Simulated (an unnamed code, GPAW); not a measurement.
# Cost against accuracy in the optics of BiP (model structure), part 2 of 2

Aim: to see which settings the spectrum of BiP (model structure) depends on, and what each costs. The cell was made here by substitution or stacking, whether or not such a phase is known. The cell is first relaxed with the unnamed code.

GPAW 26.7.0; DFT, revPBE, plane-wave PAW (GPAW data sets), scalar-relativistic, RPA, optical limit.

So far. Step 6 (Broadening, 0.3 eV): The static polarisability goes from 4.83 to 4.78 Å and the strongest peak stays at 3.55 eV.

## Step 9: Local-field cutoff, 15 eV

Local fields come from the short-wavelength part of the response; the cutoff sets how many plane waves describe it.

This step: DFT, revPBE, plane-wave PAW (GPAW data sets), scalar-relativistic, RPA, optical limit (GPAW 26.7.0).

File df.py:

```python
from gpaw.response.df import DielectricFunction

df = DielectricFunction('full.gpw', frequencies={'type': 'nonlinear', 'domega0': 0.03, 'omega2': 8},
                        ecut=15,
                        eta=0.1,
                        nbands=44,
                        truncation='2D',
                        txt='df.txt')
for direction in ['z']:
    df.get_polarizability(xc='RPA', direction=direction, filename=f'df_{direction}.csv')
```

Launch:

```bash
> OMP_NUM_THREADS=1 python df.py
```

Numbers of over 12 decimals in the logs are rounded to 6 here.

Log:

```text
Using integrator: PointIntegrator
NonLinearFrequencyDescriptor(from 0.000 to 41.402 eV, 440 points)
Nonperiodic BCs:  [False False  True]
Using integrator: PointIntegrator
NonLinearFrequencyDescriptor(from 0.000 to 41.402 eV, 440 points)
Nonperiodic BCs:  [False False  True]

Calculating chi0 body with:
    Ground state adapter containing:
    Number of spins: 1
    Number of kpoints: 576
    Number of irreducible kpoints: 61
    Number of completely occupied states: 10
    Number of partially occupied states: 10

    Linear response parametrization:
    q_c: [0.0, 0.0, 0.0]
[...]
Calculating chi0 optical extensions with:
    Ground state adapter containing:
    Number of spins: 1
    Number of kpoints: 576
    Number of irreducible kpoints: 61
    Number of completely occupied states: 10
    Number of partially occupied states: 10

    Linear response parametrization:
    Number of frequency points: 440
    Planewave cutoff: 15.0
    Number of bands: 44
    Number of planewaves: 29
    Broadening (eta): 0.1
Integrating chi0 head and wings.

Symmetries of q_c:
    Direct symmetries (Uq -> q): 6
    Indirect symmetries (TUq -> q): 6
In total 12 allowed symmetries.

61 groups of equivalent kpoints. 89.409722% reduction.

Integral kind: spectral function wings
```

The local-field cutoff is low, so local fields may not be converged.

The Im polarisability per area has structure finer than the step of the table below, so its rows give means over 0.5 eV, whole bins alone (the curve runs from 0 to 16.4 eV). Peaks (eV: height): base run 14.77: 0.535.

The runs together. The Im polarisability per area by photon energy; means over each step:

| photon energy (eV) | base run (Å) | local-field cutoff, 15 eV (Å) |
| --- | --- | --- |
| 0.5 | 3.3e-4 | 3.2e-4 |
| 1.0 | 7.7e-4 | 7.6e-4 |
| 1.5 | 0.00228 | 0.00225 |
| 2.0 | 0.0101 | 0.00995 |
| 2.5 | 0.0168 | 0.0156 |
| 3.0 | 0.00889 | 0.00845 |
| 3.5 | 0.0192 | 0.0181 |
| 4.0 | 0.0216 | 0.0205 |
| 4.5 | 0.0426 | 0.0415 |
| 5.0 | 0.0802 | 0.0803 |
| 5.5 | 0.109 | 0.109 |
| 6.0 | 0.0917 | 0.0909 |
| 6.5 | 0.0540 | 0.0534 |
| 7.0 | 0.0408 | 0.0405 |
| 7.5 | 0.0492 | 0.0506 |
| 8.0 | 0.0789 | 0.0877 |
| 8.5 | 0.152 | 0.130 |
| 9.0 | 0.141 | 0.125 |
| 9.5 | 0.150 | 0.134 |
| 10.0 | 0.144 | 0.136 |
| 10.5 | 0.146 | 0.140 |
| 11.0 | 0.180 | 0.181 |
| 11.5 | 0.200 | 0.194 |
| 12.0 | 0.246 | 0.234 |
| 12.5 | 0.272 | 0.247 |
| 13.0 | 0.309 | 0.276 |
| 13.5 | 0.379 | 0.333 |
| 14.0 | 0.468 | 0.409 |
| 14.5 | 0.491 | 0.438 |
| 15.0 | 0.459 | 0.439 |
| 15.5 | 0.394 | 0.401 |
| 16.0 | 0.543 | 0.687 |

## Step 10: Tetrahedron sum

Tetrahedron integration interpolates energies linearly between mesh points.

File df.py:

```python
from gpaw.response.df import DielectricFunction

df = DielectricFunction('full.gpw', frequencies={'type': 'nonlinear', 'domega0': 0.03, 'omega2': 8},
                        ecut=30,
                        eta=0.1,
                        nbands=44,
                        truncation='2D',
                        integrationmode='tetrahedron integration',
                        txt='df.txt')
for direction in ['x']:
    df.get_polarizability(xc='RPA', direction=direction, filename=f'df_{direction}.csv')
```

Launch:

```bash
> OMP_NUM_THREADS=1 python df.py
```

Log:

```text
Using integrator: TetrahedronIntegrator
NonLinearFrequencyDescriptor(from 0.000 to 41.402 eV, 440 points)
Nonperiodic BCs:  [False False  True]
Using integrator: TetrahedronIntegrator
NonLinearFrequencyDescriptor(from 0.000 to 41.402 eV, 440 points)
Nonperiodic BCs:  [False False  True]

Calculating chi0 body with:
    Ground state adapter containing:
    Number of spins: 1
    Number of kpoints: 576
    Number of irreducible kpoints: 61
    Number of completely occupied states: 10
    Number of partially occupied states: 10

    Linear response parametrization:
[...]
61 groups of equivalent kpoints. 89.409722% reduction.

Calculating chi0 optical extensions with:
    Ground state adapter containing:
    Number of spins: 1
    Number of kpoints: 576
    Number of irreducible kpoints: 61
    Number of completely occupied states: 10
    Number of partially occupied states: 10

    Linear response parametrization:
    Number of frequency points: 440
    Planewave cutoff: 30.0
    Number of bands: 44
    Number of planewaves: 81
    Broadening (eta): 0.1
Integrating chi0 head and wings.

Symmetries of q_c:
    Direct symmetries (Uq -> q): 6
    Indirect symmetries (TUq -> q): 6
In total 12 allowed symmetries.

61 groups of equivalent kpoints. 89.409722% reduction.
```

This step gave:

- static polarisability along x: 4.885 Å
- strongest absorbance peak: 3.546 eV
- peak absorbance: 13.67 %

The tetrahedron sum gives smoother curves; where it departs from the point sum, at least one of the two isn't converged on this mesh.

The absorbance of the free sheet has structure finer than the step of the table below, so its rows give means over 0.5 eV, whole bins alone (the curve runs from 0 to 16.4 eV). Peaks (eV: height): base run 2.78: 13.1, 3.55: 14.8; tetrahedron sum 2.70: 13.3, 3.55: 13.7, 16.13: 3.22.

The runs together. Table of absorbance of the free sheet by photon energy; means over each step:

| photon energy (eV) | base run (%) | tetrahedron sum (%) |
| --- | --- | --- |
| 0.5 | 0.0257 | 0.0251 |
| 1.0 | 0.163 | 0.146 |
| 1.5 | 1.64 | 1.49 |
| 2.0 | 4.81 | 5.19 |
| 2.5 | 10.1 | 10.3 |
| 3.0 | 11.2 | 11.8 |
| 3.5 | 13.3 | 12.8 |
| 4.0 | 11.4 | 11.5 |
| 4.5 | 10.9 | 11.1 |
| 5.0 | 10.6 | 11.0 |
| 5.5 | 7.74 | 7.69 |
| 6.0 | 4.22 | 4.06 |
| 6.5 | 3.83 | 3.90 |
| 7.0 | 3.51 | 3.57 |
| 7.5 | 3.84 | 3.73 |
| 8.0 | 3.45 | 3.48 |
| 8.5 | 3.01 | 3.10 |
| 9.0 | 2.74 | 2.81 |
| 9.5 | 3.45 | 3.47 |
| 10.0 | 3.07 | 3.16 |
| 10.5 | 2.67 | 2.71 |
| 11.0 | 2.33 | 2.35 |
| 11.5 | 2.15 | 2.18 |
| 12.0 | 1.89 | 1.85 |
| 12.5 | 1.66 | 1.63 |
| 13.0 | 1.60 | 1.63 |
| 13.5 | 1.54 | 1.56 |
| 14.0 | 1.68 | 1.68 |
| 14.5 | 1.67 | 1.68 |
| 15.0 | 1.84 | 1.81 |
| 15.5 | 1.79 | 1.83 |
| 16.0 | 2.22 | 2.36 |

The static polarisability goes from 4.83 to 4.88 Å and the strongest peak stays at 3.55 eV.

## Step 11: Runs side by side

Missteps, static runs and runs along another axis are left out of this table.

The runs compared:

| no. | run | static polarisability along x (Å) | strongest absorbance peak (eV) |
| --- | --- | --- | --- |
| 1 | dielectric function, RPA | 4.830 | 3.545 |
| 2 | broadening, 0.3 eV | 4.780 | 3.555 |
| 3 | fewer bands | 4.801 | 3.547 |
| 4 | tetrahedron sum | 4.885 | 3.546 |

## Step 12: Summary of results

```
static polarisability along x : 4.83 Å
strongest absorbance peak     : 3.55 eV
peak absorbance               : 14.8 %
```

**Reading.** The static polarisability, missteps apart, moves most in “tetrahedron sum” (+1 %) and “broadening, 0.3 eV” (-1 %). It changes by under 1 % in “fewer bands”. In the base run the highest peak of the absorbance is 14.8 % of normally incident light, at 3.55 eV (E ∥ x, up to 16 eV). Across the runs of step 11 the static polarisability along x runs from 4.78 Å (broadening, 0.3 eV) to 4.88 Å (tetrahedron sum). Excitons and phonon-assisted transitions are missing; revPBE gaps are as a rule too small, which pulls the onset down and the polarisability up, while the missing spin-orbit coupling works the other way with such heavy atoms. Spin-orbit coupling is left out although heavy atoms are present. The sum runs over mesh points, so small or evenly spaced maxima can still be ripples of the mesh. The curves end at 16 eV, about where the summed bands run out. GPAW gives the polarisability directly, with the Coulomb interaction cut off across the sheet.

[Machine, clock and banner lines and Python warnings are left out of the logs.]

[Logs are printed without paths, hosts, clocks, repeated set-up lines and the standing remarks that a program may print on its own settings, such as how far it seeks lower states.]

[Hosts, paths, dates, database ids (printed as entryN), source tags and the programs' standing remarks are cut or masked in the printed files.]
